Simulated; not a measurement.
**SnSb (R-3m): phonon-mediated transition temperature**

What Tc do the phonons of SnSb (R-3m) give, and how does it depend on μ*? The cell shown first is the database's, unrelaxed.

Calculated with an electronic-structure code; DFT PBEsol, scalar-relativistic, plane waves, PAW; PAW set soft_1, in the first sound run; inputs show where later runs differ.

The database entry behind the starting cell is an old determination (1935), so it need not match the best structure at ambient conditions.

In doubt: the program doubts the meshes or the phonons of the coupling sums, which bears on λ, Tc and transport values.

**1. The starting structure**

The structure is trigonal, space group R-3m (No. 166). The conventional cell has a = 4.307 Å, b = 4.307 Å, c = 10.721 Å, α = 90.00°, β = 90.00°, γ = 120.00°. Sn has 6 Sb at 3.06 Å nearest. Sb has 6 Sn at 3.06 Å nearest. Farther neighbours are not listed.

**2. Coupling and resistivity: the database cell, unrelaxed**

The run that gives the couplings also evaluates McMillan's and Allen and Dynes's formulas and, where asked, the Eliashberg equations, over a range of μ*.

Input file input.yaml:

```yaml
crystal:
  lattice:
    - [2.1534146819, 1.2432745463, 3.5737473948]
    - [-2.1534146819, 1.2432745463, 3.5737473948]
    - [0.0, -2.4865490925, 3.5737473948]
  atoms:
    - { symbol: Sn, position: [0.0, 0.0, 0.0] }
    - { symbol: Sb, position: [0.5, 0.5, 0.5] }
kpoints:
  mp_grid: { grid: [15, 15, 15] }
hamiltonian:
  xc: pbesol
  pseudopotentials: { kind: paw, paw: { folder: soft_1 }, xc_functional: pbe }
scf:
  occupations: { method: methfessel_paxton, width: 0.2 }
output:
  eigenvalues: true
phonons:
  method: dfpt
  qmesh: [3, 3, 3]
  temperatures: { t_max: 1000, t_step: 50 }
  qpath:
    path:
      - [[0.0, 0.0, 0.0], [0.5, 0.5, 0.5]]
      - [[0.5, 0.0, 0.0], [0.0, 0.0, 0.0]]
    npoints: 6
  electrical_resistivity:
    mesh: [24, 24, 24]
    temperatures: [20.0, 50.0, 80.0, 100.0, 150.0, 200.0, 273.0, 300.0, 400.0, 500.0, 600.0, 800.0]
  superconductivity: { mesh: [24, 24, 24], eliashberg_equations: false }
```

On the command line:

```console
dft run input.yaml --threads 16 --pin off --max-ram 92160MiB --backend cuda --events-out ev --progress --plain --runs-dir out --max-vram 78GiB
```

Numbers of over 12 decimals in the logs are rounded to 6 here.

The log of the run:

```text
Engine: dft, aarch64-unknown-linux-gnu
Pseudopotentials: kind: paw
Pseudopotential: Sn, paw, valence charge 14, recommended cutoff 420 eV (normal), soft_1/Sn.paw
Pseudopotential: Sb, paw, valence charge 15, recommended cutoff 420 eV (normal), soft_1/Sb.paw
Functional definition: PBEsol
  exchange = pbesol_x
  correlation = pbesol_c
[...]
Crystal: 2 atoms, lattice volume = 57.408 Å³
Basis set: ecut = 420 eV, 1115 PW (Γ), exchange–correlation on 60×60×60 points (8 copies of the dense FFT grid, shifted against one another)
Bands: 19, of which v1, the nominal top of the filled ones, is band 15 counted from 1 (14 counted from 0)
Symmetry: 12 space group operations
k-points: 344 of 3375
Non-local potential: Sn, projectors of the file, l = 0: 2, l = 1: 2, l = 2: 2, l = 3: 1
Non-local potential: Sb, projectors of the file, l = 0: 2, l = 1: 2, l = 2: 2, l = 3: 1
PAW form: soft (Blöchl's): semilocal exchange-correlation on the pseudo side does not see the compensation charge
PAW frozen core: Sn, regenerated for the run's functional, and the local potential with it (the file was generated under x = pbe(κ = 0.804, μ = 0.219515), c = pbe(β = 0.066725))
PAW frozen core: Sb, regenerated for the run's functional, and the local potential with it (the file was generated under x = pbe(κ = 0.804, μ = 0.219515), c = pbe(β = 0.066725))
PAW one-centre angular grid: Sn, 590 points (default); XC on 64 Gauss nodes
PAW one-centre angular grid: Sb, 590 points (default); XC on 64 Gauss nodes
Initial density: superposition of atomic densities (chi_scale 0.1, normalization cell, long waves kept (reshape's long-wave potential 0.00 eV rms))
Initial wavefunctions: pseudopotential atomic-orbital guess
[...]
Functional: x = pbesol(κ = 0.804, μ = 0.123457), c = pbesol(β = 0.046)
SCF iter   1: F=—  HF=-12358.068729 eV  |F-HF|=—  |Δ(HF+E_count)|=         —  Δρ=1.32e-2  dr2=8.20e-2  ethr=3.10e-3  ⟨swp⟩=5.8  Hψ=33430  notcnv=0
preconditioner: auto → Kerker (q_TF=auto, 2.435 Å⁻¹)  [metal: Δε(μ)=0.005 eV  Ē_g=17.445 eV  σ=0.200 eV  W_gap=0.02  n_scr=14 (ndim 8)  ℏωp=21.4 eV  f_vac=0.000  D(μ)=0.87/eV (n_scr^D=0)]
SCF iter   2: F=—  HF=-12358.059852 eV  |F-HF|=—  |Δ(HF+E_count)|=   8.88e-3  S|Δr|=    0.00e0  Δρ=8.55e-3  dr2=3.38e-2  ethr=2.83e-4  ⟨swp⟩=1.0  Hψ=9290  notcnv=0
[...]
SCF iter  10: F=-12358.059381 eV  HF=-12358.059381 eV  |F-HF|=5.46e-12  |Δ(HF+E_count)|=  2.15e-10  S|Δr|=    0.00e0  Δρ=1.05e-7  dr2=4.39e-12  ethr=1.00e-12  ⟨swp⟩=6.1  Hψ=30301  notcnv=0
SCF 1 converged in 10 iterations: F = -12358.059381 eV  dr2 = 4.39e-12
  greatest PAW one-centre occupation: 0.996 electrons in one spin orbital (limit 2), on the Sb atom at site 1 (counted from 0), in its partial waves of l = 2
phonons: the bands overlap, so this run is a metal and interpolates without the dipole-dipole term. If the crystal is really an insulator or semiconductor, its LO-TO splitting is missing
[...]
NSCF: frozen V_eff on 344 k-points, pencils in batches of 32, up to order 76
[...]
NSCF: frozen V_eff on 344 k-points
[...]
DFPT response loops at q = (0, 0, 0) (fractional): preconditioner auto → Kerker (q_TF=auto, 2.435 Å⁻¹) (partly filled bands, converged f_vac=0.000); β = 1.00, the filter's whole step (`scf.mixing.beta` (0.50) is not read by the response loops under this deck's `scf.mixing.preconditioner`; to damp them name `kerker` or `kerker_dos`, under which they read `scf.mixing.beta`, and type it under 1.00, their step now; both keys bind the ground state too); Anderson in place of MSR1; while a model of the screening serves, it and β = 1 on shorter waves in the place of filter and β
[...]
NSCF: frozen V_eff on 344 k-points
[...]
DFPT response loops at q = (0, 0, 0.333333) (fractional): mixed as the last ones told, above
[...]
DFPT response loops at q = (0, 0.333333, 0.333333) (fractional): mixed as the last ones told, above
[...]
DFPT response loops at q = (0, 0.333333, -0.333333) (fractional): mixed as the last ones told, above
[...]
DFPT response loops at q = (0.333333, 0.333333, 0.333333) (fractional): mixed as the last ones told, above
[...]
SCF 2 converged in 10 iterations: F = -12358.059381 eV  dr2 = 4.41e-12
[...]
SCF converged after 10 iterations
[...]
Hall coefficient in a weak field at 50 K (a third of the trace): -1.116e-10 m³/C (as a tensor it moves by 9.9 % between the two finest meshes); by each state's relaxation time: -1.045e-10 m³/C; by a constant relaxation time: -1.339e-10 m³/C
  mean free path at 80 K (of a tensor a third of its trace): 43.3 nm by what each carries, 39.4 by the Fermi surface alone
  Hall coefficient in a weak field at 80 K (a third of the trace): -1.142e-10 m³/C (as a tensor it moves by 9.1 % between the two finest meshes); by each state's relaxation time: -1.065e-10 m³/C; by a constant relaxation time: -1.337e-10 m³/C
  mean free path at 100 K (of a tensor a third of its trace): 31.2 nm by what each carries, 28.9 by the Fermi surface alone
  Hall coefficient in a weak field at 100 K (a third of the trace): -1.144e-10 m³/C (as a tensor it moves by 8.8 % between the two finest meshes); by each state's relaxation time: -1.067e-10 m³/C; by a constant relaxation time: -1.336e-10 m³/C
  mean free path at 150 K (of a tensor a third of its trace): 18.9 nm by what each carries, 17.7 by the Fermi surface alone
  Hall coefficient in a weak field at 150 K (a third of the trace): -1.148e-10 m³/C (as a tensor it moves by 8.2 % between the two finest meshes); by each state's relaxation time: -1.070e-10 m³/C; by a constant relaxation time: -1.332e-10 m³/C
  mean free path at 200 K (of a tensor a third of its trace): 13.7 nm by what each carries, 12.9 by the Fermi surface alone
  Hall coefficient in a weak field at 200 K (a third of the trace): -1.150e-10 m³/C (as a tensor it moves by 7.9 % between the two finest meshes); by each state's relaxation time: -1.072e-10 m³/C; by a constant relaxation time: -1.329e-10 m³/C
  mean free path at 273 K (of a tensor a third of its trace): 9.88 nm by what each carries, 9.27 by the Fermi surface alone
  Hall coefficient in a weak field at 273 K (a third of the trace): -1.153e-10 m³/C (as a tensor it moves by 7.5 % between the two finest meshes); by each state's relaxation time: -1.076e-10 m³/C; by a constant relaxation time: -1.323e-10 m³/C
  mean free path at 300 K (of a tensor a third of its trace): 8.96 nm by what each carries, 8.41 by the Fermi surface alone
  Hall coefficient in a weak field at 300 K (a third of the trace): -1.154e-10 m³/C (as a tensor it moves by 7.4 % between the two finest meshes); by each state's relaxation time: -1.077e-10 m³/C; by a constant relaxation time: -1.321e-10 m³/C
  mean free path at 400 K (of a tensor a third of its trace): 6.68 nm by what each carries, 6.28 by the Fermi surface alone
  Hall coefficient in a weak field at 400 K (a third of the trace): -1.158e-10 m³/C (as a tensor it moves by 7.2 % between the two finest meshes); by each state's relaxation time: -1.083e-10 m³/C; by a constant relaxation time: -1.312e-10 m³/C
  mean free path at 500 K (of a tensor a third of its trace): 5.33 nm by what each carries, 5.01 by the Fermi surface alone
  Hall coefficient in a weak field at 500 K (a third of the trace): -1.162e-10 m³/C (as a tensor it moves by 7.2 % between the two finest meshes); by each state's relaxation time: -1.088e-10 m³/C; by a constant relaxation time: -1.301e-10 m³/C
  mean free path at 600 K (of a tensor a third of its trace): 4.44 nm by what each carries, 4.18 by the Fermi surface alone
  Hall coefficient in a weak field at 600 K (a third of the trace): -1.166e-10 m³/C (as a tensor it moves by 7.3 % between the two finest meshes); by each state's relaxation time: -1.094e-10 m³/C; by a constant relaxation time: -1.288e-10 m³/C
  mean free path at 800 K (of a tensor a third of its trace): 3.33 nm by what each carries, 3.14 by the Fermi surface alone
  Hall coefficient in a weak field at 800 K (a third of the trace): -1.171e-10 m³/C (as a tensor it moves by 7.6 % between the two finest meshes); by each state's relaxation time: -1.102e-10 m³/C; by a constant relaxation time: -1.262e-10 m³/C
  the resistivity times a path that all electrons share, by the Fermi surface of the deck's mesh alone (a third of the trace): 9.043e-16 Ω·m²
  not converged in the mesh (λ; λ_tr; the resistivity at 20 K by 17.21 %; the resistivity at 50 K by 19.51 %; the resistivity at 80 K by 19.62 %; the resistivity at 100 K by 19.57 %; the resistivity at 150 K by 19.31 %; the resistivity at 200 K by 18.98 %; the resistivity at 273 K by 18.46 %; the resistivity at 300 K by 18.27 %; the resistivity at 400 K by 17.56 %; the resistivity at 500 K by 16.98 %; the resistivity [...]
  vibrations of 27 cells: unjudged by the run; compare a larger repeat
  the changes of the potential over all sites missed a rigid shift's by 0.00 % (the site terms' by 0.00 %)
  at the force constants' own smearing the fine mesh and the k-points of their solves give squared frequencies that differ by 4.2 % of the larger at the most, at (0, 0.3333, 0.3333)
--- Superconductivity: potentials and phonons of a 3×3×3 supercell ---
  pairing by harmonic phonons, in the closed forms alone; spin fluctuations are left out, and so is spin–orbit coupling
           mesh         λ    ħω_log (meV)  μ* declared at (meV)
       24×24×24    0.6739           9.746               10.916
       12×12×12    0.7503           9.711               10.885
          6×6×6    0.7164           9.788               10.952
  λ by the species' shares of the modes' patterns: Sn 0.3316, Sb 0.3423
  transition temperature on the deck's mesh (K), isotropic and anisotropic, restricted to the Fermi surface (FSR) and over the full bandwidth (FBW), and the last with the density of states resolved in a narrower window:
        μ*   McMillan   Allen–Dynes      iso. FSR      iso. FBW    aniso. FSR    aniso. FBW  narrow window
      0.08      4.220         4.375             -             -             -             -              -
      0.10      3.576         3.696             -             -             -             -              -
      0.12      2.975         3.066             -             -             -             -              -
      0.13      2.691         2.771             -             -             -             -              -
      0.14      2.421         2.489             -             -             -             -              -
      0.16      1.919         1.969             -             -             -             -              -
      0.20      1.090         1.114             -             -             -             -              -
  not judged without the Eliashberg equations: between neighbouring meshes, the two finest first, λ moves by 11.34 % and 4.53 %
  vibrations of 27 cells: unjudged by the run; compare a larger repeat
  the changes of the potential over all sites missed a rigid shift's by 0.00 % (the site terms' by 0.00 %)
  at the force constants' own smearing the fine mesh and the k-points of their solves give squared frequencies that differ by 4.2 % of the larger at the most, at (0, 0.3333, 0.3333)
```

The job ended after 3.9 min (1 × NVIDIA GB200 with 16 threads of Arm Neoverse V2, shared host; peak memory 7.9 GiB; 51 min of CPU time).

Numbers from this step:

```yaml
volume_per_atom: 28.70 Å³/atom
metallic_on_mesh: yes
gap_on_the_k_mesh: 0 eV
zero_point_energy: 0.03155 eV/cell
share_of_imaginary_modes_in_the_plain_interpolation_between_solved_wavevectors: 0.0043
highest_frequency_solved_or_plainly_interpolated: 126.4 cm⁻¹
resistivity_at_300_k: 10.75 μΩ cm, mean of the axes
coupling_constant_lambda: 0.6739
density_of_states_at_the_fermi_level: 0.4695 states/eV a spin and cell
log_mean_phonon_energy_omega_log: 9.746 meV
transport_coupling_constant_lambda_tr: 0.7142, 0.7142, 0.7115 (xx, yy, zz)
drude_plasma_energy: 8.799, 8.799, 8.855 eV (xx, yy, zz)
resistivity_times_mean_free_path: 9.08, 9.08, 8.97 × 10⁻¹⁶ Ω m² (xx, yy, zz)
second_moment_phonon_energy_omega: 10.92 meV
coupling_lambda_by_branch: 0.083, 0.0903, 0.115, 0.161, 0.128, 0.0968 (branches by rank of frequency)
```

Transition temperatures:

| μ* | McMillan Tc (K) | Allen–Dynes Tc (K) |
| --- | --- | --- |
| 0.08 | 4.22 | 4.38 |
| 0.1 | 3.58 | 3.7 |
| 0.12 | 2.97 | 3.07 |
| 0.13 | 2.69 | 2.77 |
| 0.14 | 2.42 | 2.49 |
| 0.16 | 1.92 | 1.97 |
| 0.2 | 1.09 | 1.11 |

**3. Electron–phonon run: PseudoDojo files**

Another set of potentials is tried, at its own relaxed cell, which can differ from that of the runs before.

This step: DFT PBEsol, scalar-relativistic, plane waves, PseudoDojo norm-conserving pseudopotentials.

input.yaml, the sections that differ from step 2:

```yaml
crystal:
  lattice:
    - [2.151352749, 1.2420840887, 3.5140939853]
    - [-2.151352749, 1.2420840887, 3.5140939853]
    - [0.0, -2.4841681775, 3.5140939853]
  atoms:
    - { symbol: Sn, position: [0.0, 0.0, 0.0] }
    - { symbol: Sb, position: [0.5, 0.5, 0.5] }
hamiltonian:
  xc: pbesol
  pseudopotentials: { kind: nc, accuracy: standard }
# kpoints, scf, output, phonons: as in step 2
```

The log of the run:

```text
[...]
Crystal: 2 atoms, lattice volume = 56.341 Å³
Basis set: ecut = 1088.45545 eV, 4627 PW (Γ), exchange–correlation on 96×96×96 points (8 copies of the dense FFT grid, shifted against one another)
Bands: 19, of which v1, the nominal top of the filled ones, is band 15 counted from 1 (14 counted from 0)
Symmetry: 12 space group operations
k-points: 344 of 3375
[...]
SCF iter   1: F=—  HF=-4610.265018 eV  |F-HF|=—  |Δ(HF+E_count)|=         —  Δρ=1.40e-2  dr2=9.26e-2  ethr=3.10e-3  ⟨swp⟩=5.2  Hψ=29847  notcnv=0
[...]
SCF iter   2: F=—  HF=-4610.253725 eV  |F-HF|=—  |Δ(HF+E_count)|=   1.13e-2  S|Δr|=    0.00e0  Δρ=8.89e-3  dr2=3.69e-2  ethr=3.19e-4  ⟨swp⟩=1.1  Hψ=9331  notcnv=0
[...]
SCF iter   9: F=-4610.250993 eV  HF=-4610.250993 eV  |F-HF|=3.64e-12  |Δ(HF+E_count)|=  4.95e-10  S|Δr|=    0.00e0  Δρ=1.93e-7  dr2=8.45e-12  ethr=1.00e-12  ⟨swp⟩=7.0  Hψ=50310  notcnv=0
SCF 1 converged in 9 iterations: F = -4610.250993 eV  dr2 = 8.45e-12
[...]
NSCF: frozen V_eff on 344 k-points, pencils in batches of 32, up to order 76
[...]
NSCF: frozen V_eff on 344 k-points
[...]
SCF iter   1: F=—  HF=-4610.265018 eV  |F-HF|=—  |Δ(HF+E_count)|=         —  Δρ=1.40e-2  dr2=9.26e-2  ethr=3.10e-3  ⟨swp⟩=5.2  Hψ=29847  notcnv=0
[...]
SCF iter   3: F=—  HF=-4610.250366 eV  |F-HF|=—  |Δ(HF+E_count)|=   3.36e-3  S|Δr|=    0.00e0  Δρ=1.60e-3  dr2=9.02e-4  ethr=1.27e-4  ⟨swp⟩=3.0  Hψ=11426  notcnv=0
[...]
SCF 2 converged in 9 iterations: F = -4610.250993 eV  dr2 = 8.40e-12
[...]
SCF converged after 9 iterations
[...]
vibrations of 27 cells: unjudged by the run; compare a larger repeat
[...]
--- Superconductivity: potentials and phonons of a 3×3×3 supercell ---
[...]
mesh         λ    ħω_log (meV)  μ* declared at (meV)
       24×24×24    0.6172          10.179               11.534
       12×12×12    0.6950          10.116               11.484
          6×6×6    0.6773          10.211               11.555
  λ by the species' shares of the modes' patterns: Sn 0.3052, Sb 0.3120
[...]
0.08      3.559         3.675             -             -             -             -              -
      0.10      2.939         3.026             -             -             -             -              -
      0.12      2.370         2.434             -             -             -             -              -
      0.13      2.106         2.161             -             -             -             -              -
      0.14      1.858         1.904             -             -             -             -              -
      0.16      1.408         1.441             -             -             -             -              -
      0.20      0.707         0.721             -             -             -             -              -
[...]
vibrations of 27 cells: unjudged by the run; compare a larger repeat
[...]
```

It took 4.1 min on 1 × NVIDIA GB200 with 16 threads; peak memory 10 GiB.

Numbers from this step:

* volume per atom: 28.17 Å³/atom
* zero point energy: 0.03300 eV/cell
* share of imaginary modes in the plain interpolation between solved wavevectors: 0.0035
* highest frequency, solved or plainly interpolated: 130.3 cm⁻¹
* resistivity at 300 K: 9.379 μΩ cm, mean of the axes
* coupling constant λ: 0.6172
* density of states at the Fermi level: 0.4632 states/eV a spin and cell
* log mean phonon energy ħω_log: 10.18 meV
* transport coupling constant λ_tr: 0.6467, 0.6467, 0.6469 (xx, yy, zz)
* Drude plasma energy: 8.889, 8.889, 8.895 eV (xx, yy, zz)
* resistivity times mean free path: 9.019, 9.019, 9 × 10⁻¹⁶ Ω m² (xx, yy, zz)
* second-moment phonon energy ħω₂: 11.53 meV
* coupling λ by branch: 0.0787, 0.0875, 0.0928, 0.146, 0.122, 0.0902 (branches by rank of frequency)

Transition temperatures:

| μ* | McMillan Tc (K) | Allen–Dynes Tc (K) |
| --- | --- | --- |
| 0.08 | 3.56 | 3.68 |
| 0.1 | 2.94 | 3.03 |
| 0.12 | 2.37 | 2.43 |
| 0.13 | 2.11 | 2.16 |
| 0.14 | 1.86 | 1.9 |
| 0.16 | 1.41 | 1.44 |
| 0.2 | 0.707 | 0.721 |

[end of part 1 of 2]

[Logs are printed without paths, hosts, clocks, repeated set-up lines and the standing remarks that a program may print on its own settings, such as how far it seeks lower states.]

[Hosts, paths, dates, database ids (printed as entryN), source tags and the programs' standing remarks are cut or masked in the printed files.]
